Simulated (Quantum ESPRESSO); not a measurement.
# Collinear magnetic orders of CrTe2 with Quantum ESPRESSO

Wanted: the moments of CrTe2 and the energy of each order that was tried.

Method: PBEsol; plane waves with GBRV 1.5 PBEsol potentials, no spin-orbit coupling, in Quantum ESPRESSO 7.5.

## Step 1: Set-up

The structure is trigonal, space group P-3m1 (No. 164). Conventional cell: a = 3.863 Å, b = 3.863 Å, c = 6.200 Å, α = 90.00°, β = 90.00°, γ = 120.00°. Nearest to Cr lie 6 Te at 2.71 Å. Nearest to Te lie 3 Cr at 2.71 Å. Farther neighbours and most contacts between anions are not listed.

The cell comes from Materials Project 2023-11-01, a database of computed structures, and need not be the stable phase.

## Step 2: Start 1: ferro +

The signs are those of the starting moments on the seeded atoms, the atoms that are given a moment.

Contents of pw.in:

```
&CONTROL
  calculation = 'scf'
  prefix = 'pwscf'
  outdir = './tmp'
  pseudo_dir = './pseudo'
  disk_io = 'nowf'
/
&SYSTEM
  ibrav = 0
  celldm(1) = 8
  nat = 3
  ntyp = 2
  ecutwfc = 40
  ecutrho = 280
  nbnd = 22
  occupations = 'smearing'
  smearing = 'fd'
  degauss = 0.00734986
  nspin = 2
  starting_magnetization(1) = 0.2143
  starting_magnetization(2) = 0
/
&ELECTRONS
  conv_thr = 6d-09
  electron_maxstep = 150
  mixing_beta = 0.3
/
ATOMIC_SPECIES
Cr     51.9961 cr_pbesol_v1.5.uspp.F.UPF
Te    127.6000 te_pbesol_v1.uspp.F.UPF
CELL_PARAMETERS alat
   0.9125628217029    0.0000000000000    0.0000000000000
  -0.4562814108632    0.7903025861580    0.0000000000000
   0.0000000000000    0.0000000000000    1.4644322082627
ATOMIC_POSITIONS crystal
Cr      0.0000000000    0.0000000000    0.5000000000
Te      0.3333333300    0.6666666700    0.2521245300
Te      0.6666666700    0.3333333300    0.7478754700
K_POINTS automatic
10 10 6 0 0 0
```

Launch:

```bash
OMP_NUM_THREADS=1 mpirun -n 4 pw.x -nk 4 -in pw.in > pw.out
```

The program printed:

```text
Program PWSCF v.7.5 starts

     Message from routine setup:
     using ibrav=0 with symmetry is DISCOURAGED, use correct ibrav instead

     K-points division:     npool     =       4
     Subspace diagonalization in iterative solution of the eigenvalue problem:

     G-vector sticks info
     --------------------
     sticks:   dense  smooth     PW     G-vecs:    dense   smooth      PW
     Sum        1039     583    169                42873    18485    2989

     Using Slab Decomposition

     bravais-lattice index     =            0
     lattice parameter (alat)  =       8.0000  a.u.
     unit-cell volume          =     540.7486 (a.u.)^3
     number of atoms/cell      =            3
     number of atomic types    =            2
     number of electrons       =        26.00
     number of Kohn-Sham states=           22
     kinetic-energy cutoff     =      40.0000  Ry
     charge density cutoff     =     280.0000  Ry
     scf convergence threshold =      6.0E-09
     mixing beta               =       0.3000
     number of iterations used =            8  plain     mixing
     Exchange-correlation= SLA  PW   PSX  PSC
                           (   1   4  10   8   0   0   0)

     celldm(1)=   8.000000  celldm(2)=   0.000000  celldm(3)=   0.000000
     celldm(4)=   0.000000  celldm(5)=   0.000000  celldm(6)=   0.000000

     crystal axes: (cart. coord. in units of alat)
               a(1) = (   0.912563   0.000000   0.000000 )
               a(2) = (  -0.456281   0.790303   0.000000 )
               a(3) = (   0.000000   0.000000   1.464432 )

     reciprocal axes: (cart. coord. in units 2 pi/alat)
               b(1) = (  1.095815  0.632669 -0.000000 )
               b(2) = (  0.000000  1.265338  0.000000 )
               b(3) = (  0.000000 -0.000000  0.682859 )

     PseudoPot. # 1 for Cr read from file:
     cr_pbesol_v1.5.uspp.F.UPF
     Pseudo is Ultrasoft + core correction, Zval = 14.0
     Generated by new atomic code, or converted to UPF format
     Using radial grid of  857 points,  6 beta functions with:
                l(1) =   0
                l(2) =   0
                l(3) =   1
                l(4) =   1
                l(5) =   2
                l(6) =   2
     Q(r) pseudized with  8 coefficients,  rinner =    0.950   0.950   0.950
                                                       0.950   0.950

     PseudoPot. # 2 for Te read from file:
     te_pbesol_v1.uspp.F.UPF
     Pseudo is Ultrasoft + core correction, Zval =  6.0
     Generated by new atomic code, or converted to UPF format
     Using radial grid of  891 points,  5 beta functions with:
                l(1) =   0
                l(2) =   0
                l(3) =   1
                l(4) =   1
                l(5) =   2
     Q(r) pseudized with  6 coefficients,  rinner =    1.800   1.800   1.800
                                                       1.800   1.800

     atomic species   valence    mass     pseudopotential
     Cr               14.00    51.99610     Cr( 1.00)
     Te                6.00   127.60000     Te( 1.00)

     Starting magnetic structure
     atomic species   magnetization
     Cr              0.214
     Te              0.000

     12 Sym. Ops., with inversion, found

   Cartesian axes

     site n.     atom                  positions (alat units)
         1        Cr     tau(   1) = (   0.0000000   0.0000000   0.7322161  )
         2        Te     tau(   2) = (  -0.0000000   0.5268684   0.3692193  )
         3        Te     tau(   3) = (   0.4562814   0.2634342   1.0952129  )

     number of k points=    72  Fermi-Dirac smearing, width (Ry)=  0.0073
                       cart. coord. in units 2pi/alat
        k(    1) = (   0.0000000   0.0000000   0.0000000), wk =   0.0016667
        k(    2) = (   0.0000000   0.0000000   0.1138098), wk =   0.0033333
        k(    3) = (   0.0000000   0.0000000   0.2276195), wk =   0.0033333
        k(    4) = (   0.0000000   0.0000000  -0.3414293), wk =   0.0016667
        k(    5) = (   0.0000000   0.1265338   0.0000000), wk =   0.0100000
        [... 67 further k-points ...]

     Dense  grid:    42873 G-vectors     FFT dimensions: (  40,  40,  64)

     Smooth grid:    18485 G-vectors     FFT dimensions: (  30,  30,  48)

     Generating pointlists ...
     new r_m :   0.2639 (alat units)  2.1114 (a.u.) for type    1
     new r_m :   0.2639 (alat units)  2.1114 (a.u.) for type    2

     Initial potential from superposition of free atoms

     starting charge      24.9996, renormalised to      26.0000

     negative rho (up, down):  9.658E-04 6.224E-04
     Starting wfcs are   18 randomized atomic wfcs +    4 random wfcs

     Self-consistent Calculation

     iteration #  1     ecut=    40.00 Ry     beta= 0.30
     Davidson diagonalization with overlap
     ethr =  1.00E-02,  avg # of iterations =  5.5

     negative rho (up, down):  7.251E-04 9.864E-04

     total energy              =    -228.17294035 Ry
     estimated scf accuracy    <       0.53367797 Ry

     total magnetization       =     2.20 Bohr mag/cell
     absolute magnetization    =     2.83 Bohr mag/cell

     iteration #  2     ecut=    40.00 Ry     beta= 0.30
     Davidson diagonalization with overlap
     ethr =  2.05E-03,  avg # of iterations =  2.1

     negative rho (up, down):  5.347E-04 1.034E-03

     total energy              =    -228.15866683 Ry
     estimated scf accuracy    <       1.04507766 Ry

     total magnetization       =     2.59 Bohr mag/cell
     absolute magnetization    =     3.19 Bohr mag/cell

     iteration #  3     ecut=    40.00 Ry     beta= 0.30
     Davidson diagonalization with overlap
     ethr =  2.05E-03,  avg # of iterations =  1.0

     negative rho (up, down):  2.304E-04 1.303E-03

     total energy              =    -228.27379290 Ry
     estimated scf accuracy    <       0.11111710 Ry

     total magnetization       =     2.31 Bohr mag/cell
     absolute magnetization    =     3.11 Bohr mag/cell

     [... further iterations left out ...]

     iteration #  9     ecut=    40.00 Ry     beta= 0.30
     Davidson diagonalization with overlap
     ethr =  1.73E-08,  avg # of iterations =  1.9

     negative rho (up, down):  0.000E+00 1.804E-03

     total energy              =    -228.28821107 Ry
     estimated scf accuracy    <       0.00000041 Ry

     total magnetization       =     2.45 Bohr mag/cell
     absolute magnetization    =     3.48 Bohr mag/cell

     iteration # 10     ecut=    40.00 Ry     beta= 0.30
     Davidson diagonalization with overlap
     ethr =  1.56E-09,  avg # of iterations =  2.1

     negative rho (up, down):  0.000E+00 1.809E-03

     total energy              =    -228.28821157 Ry
     estimated scf accuracy    <       0.00000013 Ry

     total magnetization       =     2.45 Bohr mag/cell
     absolute magnetization    =     3.48 Bohr mag/cell

     iteration # 11     ecut=    40.00 Ry     beta= 0.30
     Davidson diagonalization with overlap
     ethr =  4.95E-10,  avg # of iterations =  2.0

     negative rho (up, down):  0.000E+00 1.813E-03

     total energy              =    -228.28821177 Ry
     estimated scf accuracy    <       0.00000002 Ry

     total magnetization       =     2.45 Bohr mag/cell
     absolute magnetization    =     3.48 Bohr mag/cell

     iteration # 12     ecut=    40.00 Ry     beta= 0.30
     Davidson diagonalization with overlap
     ethr =  5.96E-11,  avg # of iterations =  2.8

     negative rho (up, down):  0.000E+00 1.814E-03

     Magnetic moment per site  (integrated on atomic sphere of radius R)
     atom   1 (R=0.264)  charge= 12.4954  magn=  2.7320
     atom   2 (R=0.264)  charge=  3.1469  magn= -0.1583
     atom   3 (R=0.264)  charge=  3.1469  magn= -0.1583

     End of self-consistent calculation

     Number of k-points >= 100: set verbosity='high' to print the bands.

     the Fermi energy is     7.2868 ev

!    total energy              =    -228.28821186 Ry
     estimated scf accuracy    <          3.4E-09 Ry
     smearing contrib. (-TS)   =      -0.00395589 Ry
     internal energy E=F+TS    =    -228.28425597 Ry

     The total energy is F=E-TS. E is the sum of the following terms:
     one-electron contribution =    -150.15649740 Ry
     hartree contribution      =      83.52616334 Ry
     xc contribution           =     -50.98710688 Ry
     ewald contribution        =    -110.66681504 Ry

     total magnetization       =     2.45 Bohr mag/cell
     absolute magnetization    =     3.48 Bohr mag/cell

     convergence has been achieved in  12 iterations

=------------------------------------------------------------------------------=
   JOB DONE.
=------------------------------------------------------------------------------=
```

It took 38 s on 4 MPI ranks of Intel Xeon at 2.70GHz, shared host; peak memory 0.54 GiB; 2.5 min of CPU time.

Spin moment in the atom's sphere by atom:

```tsv
atom	spin moment in the atom's sphere (μB)
Cr1	2.73
Te2	-0.16
Te3	-0.16
```

This step gave:

```
smearing term TS       : 0.05382 eV
magnetization          : 2.45 μB
absolute magnetization : 3.484 μB
final state            : ferromagnetic
```

(Part 1 of 2 ends here.)

[Logs and program files are shortened in this print: banners, set-up blocks, solver, clock and traceback lines can be left out without a mark of their own.]

[Logs are printed without paths, hosts, clocks, repeated set-up lines and the standing remarks that a program may print on its own settings, such as how far it seeks lower states.]

[Hosts, paths, dates, database ids (printed as entryN), source tags and the programs' standing remarks are cut or masked in the printed files.]

[Where a cell is said to come from a database of computed structures, the database is the Materials Project.]
